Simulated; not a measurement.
# LiTaO2 (model structure): convergence and level of theory in optics

Settings are changed, step by step, from a base run on LiTaO2 (model structure). The cell was made here by substitution or stacking, whether or not such a phase is known. It was built so: All S replaced by O and V replaced by Ta in the P-3m1 structure of LiVS2.

Calculated with an electronic-structure code; DFT, PBE, plane-wave PAW, default files, scalar-relativistic, independent-particle optical response without local fields.

## Step 1: Starting point

Symmetry: P-3m1, No. 164, trigonal system. The conventional cell has a = 3.002 Å, b = 3.002 Å, c = 5.452 Å, α = 90.00°, β = 90.00°, γ = 120.00°. Nearest to Ta lie 6 O at 2.16 Å. Nearest to O lie 3 Ta at 2.16 Å and 3 Li at 2.26 Å. Li has 6 O at 2.26 Å nearest. All S replaced by O and V replaced by Ta in the P-3m1 structure of LiVS2. Farther neighbours and most contacts between anions are not listed.

Coordinates:

```cif
data_structure
_symmetry_space_group_name_H-M 'P 1'
_symmetry_Int_Tables_number 1
_cell_length_a 3.0023
_cell_length_b 3.0023
_cell_length_c 5.4518
_cell_angle_alpha 90.000
_cell_angle_beta 90.000
_cell_angle_gamma 120.000
_cell_volume 42.56
loop_
_atom_site_label
_atom_site_type_symbol
_atom_site_fract_x
_atom_site_fract_y
_atom_site_fract_z
_atom_site_occupancy
Ta1 Ta 0.00000 0.00000 0.00000 1
O2 O 0.66667 0.33333 0.76500 1
O3 O 0.33333 0.66667 0.23500 1
Li4 Li 0.00000 0.00000 0.50000 1
```

## Step 2: Relaxation

Spectra hang on bond lengths, so the cell is first brought to its minimum.

This step: DFT, PBE, plane-wave PAW, default files, scalar-relativistic, relaxation.

File input.yaml:

```yaml
crystal:
  lattice:
    - [3.00233978, 0.0, 0.0]
    - [-1.50116989, 2.60010252, 0.0]
    - [0.0, 0.0, 5.45178291]
  atoms:
    - { symbol: Ta, position: [0.0, 0.0, 0.0] }
    - { symbol: O, position: [0.66666667, 0.33333333, 0.765] }
    - { symbol: O, position: [0.33333333, 0.66666667, 0.235] }
    - { symbol: Li, position: [0.0, 0.0, 0.5] }
kpoints:
  mp_grid: { grid: [9, 9, 4] }
scf:
  occupations: { method: fermi_dirac, width: 0.05 }
hamiltonian:
  xc: pbe
  pseudopotentials: { kind: paw }
output:
  forces: true
  stress: true
relax:
  f_tol: 0.02
  max_steps: 50
  cell: {}
```

The run is started by

```
$ dft run input.yaml --threads 4 --pin off --max-ram 8192MiB --backend cpu --events-out ev --progress --plain --runs-dir out
```

Numbers of over 12 decimals in the logs are rounded to 6 here.

The program printed:

```text
Engine: dft, x86_64-unknown-linux-gnu
Pseudopotentials: kind: paw
Pseudopotential: Ta, paw, valence charge 13, recommended cutoff 420 eV (normal), Ta.paw
Pseudopotential: O, paw, valence charge 6, recommended cutoff 420 eV (normal), O.paw
Pseudopotential: Li, paw, valence charge 3, recommended cutoff 420 eV (normal), Li.paw
Functional definition: PBE
  parameter kappa = 0.804
[...]
cell:  # Å, volume = 39.3216 Å³
    - [2.853370, 0, -1.0272507368821616e-17]
    - [-1.426685, 2.471091, 5.136253684410806e-18]
    - [-1.865327851703925e-17, 0, 5.576785]
  atoms:
    - { symbol: Ta, position: [0, 0, -6.363875835168964e-19] }
    - { symbol: O, position: [0.666667, 0.333333, 0.744626] }
    - { symbol: O, position: [0.333333, 0.666667, 0.255374] }
    - { symbol: Li, position: [0, 0, 0.5] }
[key lines of the parts left out:]
SCF converged after 6 iterations
Free energy (F): -11275.335013 eV
Fermi energy:    13.400182 eV
P = ⅓ Tr σ = 0.0336 GPa (0.336 kbar)
```

Elapsed: 2.5 s, on 4 threads of Intel Xeon 6975P-C (Granite Rapids), shared host; peak memory 0.45 GiB.

The steps of the relaxation:

```csv
step,energy less that of the first step (eV),largest force component (eV/Å),pressure (GPa),volume (Å³)
1,0.0000,1.4380,-3.80,42.56
2,-0.4059,0.0449,-1.97,40.16
3,-0.4225,0.0007,-0.08,39.39
4,-0.4227,0.0064,0.06,39.38
5,-0.4226,0.0025,0.02,39.40
6*,-0.4169,0.0026,-0.30,39.40
7,-0.4173,0.0032,0.04,39.32
8*,-0.4171,0.0033,0.03,39.32
```

Relaxation steps marked * repeat the geometry before them on a plane-wave basis chosen anew for their cell, so energy and pressure can jump there.

The run keeps the 12 symmetry operations that it works with, so distortions that break them were not tested.

```csv
"conventional cell, symmetrised",before,after,change
a (Å),3.002,2.853,-5.0 %
b (Å),3.002,2.853,-5.0 %
c (Å),5.452,5.577,+2.3 %
volume (Å³/atom),10.64,9.83,-7.6 %
```

The atoms that moved most (Å, as changes of fractional coordinates times the final cell):

```csv
atom,dx,dy,dz,length
O2,0.000,0.000,-0.114,0.114
O3,0.000,0.000,0.114,0.114
```

The relaxed structure:

```xyz
4
Lattice="2.8534 0.0000 0.0000 -1.4267 2.4711 0.0000 0.0000 0.0000 5.5768" Properties=species:S:1:pos:R:3 pbc="T T T"
Ta    0.0000    0.0000    0.0000
O     1.4267    0.8237    4.1526
O     0.0000    1.6474    1.4242
Li    0.0000    0.0000    2.7884
```

The relaxation ends with a largest force component of 0.0033 eV/Å and a pressure of 0.03 GPa.

## Step 3: Spectrum

With the density converged, the vertical transitions are summed over the zone.

This step: DFT, PBE, plane-wave PAW, default files, scalar-relativistic, independent-particle optical response without local fields.

File input.yaml:

```yaml
crystal:
  lattice:
    - [2.853369915, 0.0, 0.0]
    - [-1.4266849575, 2.4710908328, 0.0]
    - [0.0, 0.0, 5.5767848403]
  atoms:
    - { symbol: Ta, position: [0.0, 0.0, 0.0] }
    - { symbol: O, position: [0.6666666667, 0.3333333333, 0.744625671] }
    - { symbol: O, position: [0.3333333333, 0.6666666667, 0.255374329] }
    - { symbol: Li, position: [0.0, 0.0, 0.5] }
kpoints:
  mp_grid: { grid: [12, 12, 6] }
scf:
  occupations: { method: fermi_dirac, width: 0.05 }
hamiltonian:
  xc: pbe
  pseudopotentials: { kind: paw }
output:
  optics:
    e_range: [0, 22]
    de: 0.05
    sigma: 0.2
    drude_damping: 0.1
    nscf_kmesh: { grid: [18, 18, 8] }
    bands: { spectra_wanted_up_to: 22 }
```

The program printed:

```text
[...]
Crystal: 4 atoms, lattice volume = 39.322 Å³
Basis set: ecut = 420 eV, 799 PW (Γ)
Bands: 18, of which v1, the nominal top of the filled ones, is band 14 counted from 1 (13 counted from 0)
[...]
k-points: 100 of 864
[...]
SCF 1 converged in 10 iterations: F = -11275.333824 eV  dr2 = 2.24e-12
[...]
SCF converged after 10 iterations
Free energy (F): -11275.333824 eV
[...]
Fermi energy:    13.429465 eV
[...]
(head of the table of spectra)
# intraband_term = drude
# n_periodic_directions = 3
# eps1_interband_at_0(xx yy zz xy xz yz) = 84.093536 84.093536 8.780346 0.000000 -0.000000 -0.000000
# eps1_interband_at_0_completed(xx yy zz) = 84.142955 84.142955 8.826028
# k_sum = mesh_cells
# eps2_relative_error = 0.0001
# drude_weight_relative_error = 0.0013
# eps1_interband_at_0_relative_error = 0.0132
# f_sum_interband_n_eff(xx yy zz) = 20.228506 20.228506 21.237565
# f_sum_interband_n_eff_momentum_only(xx yy zz) = 16.747965 16.747965 17.542330
# fermi_ev = 13.458812
# fermi_mp_grid = 18 18 8
# fermi_mp_shift = 0 0 0
# occupation_method = fermi_dirac
# smearing_width_ev = 5e-2
# drude_damping_ev = 1e-1
# drude_plasma_energy_squared_ev2(xx yy zz xy xz yz) = 31.501545 31.501545 1.253980 0.000000 0.000000 -0.000000
# drude_plasma_energy_ev(xx yy zz) = 5.612624 5.612624 1.119812
# f_sum_intraband_n_eff(xx yy zz) = 0.898355 0.898355 0.035761
# f_sum_n_eff(xx yy zz) = 21.126861 21.126861 21.273326 of n_electrons = 28.000000
```

Elapsed: 2.4 min, on 4 threads; peak memory 1.7 GiB.

This step gave:

| Quantity | Value |
| --- | --- |
| main peak of the optical conductivity above 1 eV, first axis | 9.857 eV |
| Drude plasma energy, first axis | 5.613 eV |
| bands summed | 41 |
| spectra valid up to | 33.20 eV |
| program's estimate of the k-sum error in Im epsilon | 0.01 % |
| electrons in the f-sum | 21.13 |

The Im ε has structure finer than the step of the table below, so its rows give means over 0.5 eV, whole bins alone (the curve runs from 0.3 to 22 eV). Peaks (eV: height): E ∥ x or y 3.90: 3.21, 8.25: 7.38, 16.10: 2.08; E ∥ z 9.35: 9.84.

The Im ε by photon energy; means over each step:

| photon energy (eV) | E ∥ x or y | E ∥ z |
| --- | --- | --- |
| 1.0 | 54.9 | 2.57 |
| 1.5 | 12.9 | 0.917 |
| 2.0 | 3.90 | 0.351 |
| 2.5 | 1.86 | 0.195 |
| 3.0 | 0.968 | 0.123 |
| 3.5 | 1.22 | 0.171 |
| 4.0 | 2.73 | 1.74 |
| 4.5 | 1.89 | 2.71 |
| 5.0 | 1.54 | 2.62 |
| 5.5 | 1.32 | 2.42 |
| 6.0 | 2.04 | 2.49 |
| 6.5 | 3.44 | 2.84 |
| 7.0 | 4.55 | 3.06 |
| 7.5 | 6.07 | 4.11 |
| 8.0 | 6.96 | 5.85 |
| 8.5 | 7.23 | 7.80 |
| 9.0 | 6.74 | 8.87 |
| 9.5 | 6.34 | 9.32 |
| 10.0 | 5.69 | 8.73 |
| 10.5 | 3.33 | 7.87 |
| 11.0 | 2.12 | 4.64 |
| 11.5 | 1.73 | 3.28 |
| 12.0 | 1.72 | 3.11 |
| 12.5 | 1.41 | 2.11 |
| 13.0 | 1.23 | 1.97 |
| 13.5 | 1.27 | 2.11 |
| 14.0 | 1.42 | 1.71 |
| 14.5 | 1.63 | 1.70 |
| 15.0 | 1.87 | 1.68 |
| 15.5 | 1.75 | 1.80 |
| 16.0 | 2.00 | 2.00 |
| 16.5 | 1.81 | 2.17 |
| 17.0 | 1.67 | 2.34 |
| 17.5 | 1.59 | 1.86 |
| 18.0 | 1.63 | 2.09 |
| 18.5 | 1.74 | 2.19 |
| 19.0 | 1.67 | 1.61 |
| 19.5 | 1.80 | 1.10 |
| 20.0 | 1.65 | 0.901 |
| 20.5 | 1.53 | 0.817 |
| 21.0 | 1.40 | 0.768 |
| 21.5 | 0.971 | 0.651 |

## Step 4: Sum at the mesh points, 17×17×8

How good is the plain sum over mesh points?

input.yaml: that of step 3 with these lines changed.

```diff
@@ -23,3 +23,4 @@
     drude_damping: 0.1
-    nscf_kmesh: { grid: [18, 18, 8] }
+    nscf_kmesh: { grid: [17, 17, 8] }
+    kdotp_interpolation: "off"
     bands: { spectra_wanted_up_to: 22 }
```

The program printed:

```text
[...]
Crystal: 4 atoms, lattice volume = 39.322 Å³
Basis set: ecut = 420 eV, 799 PW (Γ)
Bands: 18, of which v1, the nominal top of the filled ones, is band 14 counted from 1 (13 counted from 0)
[...]
k-points: 100 of 864
[...]
SCF 1 converged in 10 iterations: F = -11275.333824 eV  dr2 = 2.24e-12
[...]
SCF converged after 10 iterations
Free energy (F): -11275.333824 eV
[...]
Fermi energy:    13.429465 eV
[...]
(head of the table of spectra)
# intraband_term = drude
# n_periodic_directions = 3
[...]
# eps1_interband_at_0_completed(xx yy zz) = 99.338928 99.338928 9.882743
# k_sum = mesh_points (output.optics.kdotp_interpolation: off)
# f_sum_interband_n_eff(xx yy zz) = 20.037428 20.037428 21.112433
# f_sum_interband_n_eff_momentum_only(xx yy zz) = 16.634884 16.634884 17.482564
# fermi_ev = 13.427482
# fermi_mp_grid = 17 17 8
# fermi_mp_shift = 0 0 0
# occupation_method = fermi_dirac
# smearing_width_ev = 5e-2
# intraband_participation_number = 184.287437 of 2312 mesh points
# intraband_mesh_spread = 1.382563
# drude_damping_ev = 1e-1
[...]
# drude_plasma_energy_ev(xx yy zz) = 4.858193 4.858193 0.923316
# intraband_mesh_error_estimate(xx yy zz lowest highest) = -0.171935 -0.171935 -0.292433 -0.292433 -0.171935
# f_sum_intraband_n_eff(xx yy zz) = 0.673078 0.673078 0.024312
# f_sum_n_eff(xx yy zz) = 20.710506 20.710506 21.136745 of n_electrons = 28.000000
```

The job ended after 6.3 s (4 threads; peak memory 0.78 GiB; 22 s of CPU time).

Read-outs, printed or worked out from the files:

| Item | Value |
| --- | --- |
| Drude plasma energy, first axis | 4.858 eV |
| bands summed | 40 |
| spectra valid up to | 31.61 eV |
| electrons in the f-sum | 20.71 |

The sum runs over mesh points 0.15 Å⁻¹ apart with no interpolation, so peaks are partly noise of the mesh, and the Drude plasma energy, a sum over the Fermi surface, isn't converged.

The Im ε, E ∥ x or y has structure finer than the step of the table below, so its rows give means over 0.5 eV, whole bins alone (the curve runs from 0.3 to 22 eV). Peaks (eV: height): base run 3.90: 3.21, 8.25: 7.38, 16.10: 2.08.

The runs together, line E ∥ x or y. Table of Im ε, E ∥ x or y by photon energy; means over each step:

```
photon energy (eV)  base run  sum at the mesh points, 17×17×8
               1.0      54.9                             48.6
               1.5      12.9                             13.9
               2.0      3.90                             4.02
               2.5      1.86                             1.58
               3.0     0.968                             1.05
               3.5      1.22                            0.979
               4.0      2.73                             2.89
               4.5      1.89                             1.89
               5.0      1.54                             1.52
               5.5      1.32                             1.30
               6.0      2.04                             2.04
               6.5      3.44                             3.45
               7.0      4.55                             4.49
               7.5      6.07                             6.11
               8.0      6.96                             6.90
               8.5      7.23                             7.31
               9.0      6.74                             6.66
               9.5      6.34                             6.46
              10.0      5.69                             5.59
              10.5      3.33                             3.40
              11.0      2.12                             2.09
              11.5      1.73                             1.75
              12.0      1.72                             1.69
              12.5      1.41                             1.41
              13.0      1.23                             1.25
              13.5      1.27                             1.25
              14.0      1.42                             1.42
              14.5      1.63                             1.63
              15.0      1.87                             1.88
              15.5      1.75                             1.73
              16.0      2.00                             2.02
              16.5      1.81                             1.81
              17.0      1.67                             1.67
              17.5      1.59                             1.57
              18.0      1.63                             1.64
              18.5      1.74                             1.75
              19.0      1.67                             1.64
              19.5      1.80                             1.84
              20.0      1.65                             1.62
              20.5      1.53                             1.55
              21.0      1.40                             1.39
              21.5     0.971                            0.970
```

The Drude plasma energy along the first axis goes from 5.61 to 4.86 eV, in 4.5 % of the base run's time.

## Step 5: Norm-conserving files

Norm-conserving potentials need a higher cutoff and treat the core region otherwise than PAW, so they check the potentials.

This step: DFT, PBE, plane waves, norm-conserving files, scalar-relativistic, independent-particle optical response without local fields.

input.yaml: that of step 4 with these lines changed.

```diff
@@ -16,3 +16,3 @@
   xc: pbe
-  pseudopotentials: { kind: paw }
+  pseudopotentials: { kind: nc }
 output:
@@ -23,4 +23,3 @@
     drude_damping: 0.1
-    nscf_kmesh: { grid: [17, 17, 8] }
-    kdotp_interpolation: "off"
+    nscf_kmesh: { grid: [18, 18, 8] }
     bands: { spectra_wanted_up_to: 22 }
```

The program printed:

```text
[...]
Crystal: 4 atoms, lattice volume = 39.322 Å³
Basis set: ecut = 1240 eV, 3879 PW (Γ)
Bands: 18, of which v1, the nominal top of the filled ones, is band 14 counted from 1 (13 counted from 0)
[...]
k-points: 100 of 864
[...]
SCF 1 converged in 9 iterations: F = -2900.435854 eV  dr2 = 1.37e-8
[...]
SCF converged after 9 iterations
Free energy (F): -2900.435854 eV
[...]
Fermi energy:    13.277868 eV
[...]
(head of the table of spectra)
# intraband_term = drude
# n_periodic_directions = 3
[...]
# eps1_interband_at_0_completed(xx yy zz) = 84.469276 84.469276 8.884019
# k_sum = mesh_cells
# eps2_relative_error = 0.0002
# drude_weight_relative_error = 0.0013
# eps1_interband_at_0_relative_error = 0.0136
# f_sum_interband_n_eff(xx yy zz) = 20.431347 20.431347 21.464804
# f_sum_interband_n_eff_momentum_only(xx yy zz) = 20.680046 20.680046 21.632689
# fermi_ev = 13.307351
# fermi_mp_grid = 18 18 8
# fermi_mp_shift = 0 0 0
# occupation_method = fermi_dirac
# smearing_width_ev = 5e-2
# drude_damping_ev = 1e-1
[...]
# drude_plasma_energy_ev(xx yy zz) = 5.605765 5.605765 1.121154
# f_sum_intraband_n_eff(xx yy zz) = 0.896161 0.896161 0.035846
# f_sum_n_eff(xx yy zz) = 21.327508 21.327508 21.500650 of n_electrons = 28.000000
```

Wall time 2.2 min (4 threads); peak memory 3.7 GiB.

Numbers from this step:

* main peak of the optical conductivity above 1 eV, first axis: 9.844 eV
* Drude plasma energy, first axis: 5.606 eV
* bands summed: 41
* spectra valid up to: 33.26 eV
* program's estimate of the k-sum error in Im epsilon: 0.02 %
* electrons in the f-sum: 21.33

(Continued in part 2 of 2.)

[Logs are printed without paths, hosts, clocks, repeated set-up lines and the standing remarks that a program may print on its own settings, such as how far it seeks lower states.]

[Hosts, paths, dates, database ids (printed as entryN), source tags and the programs' standing remarks are cut or masked in the printed files.]
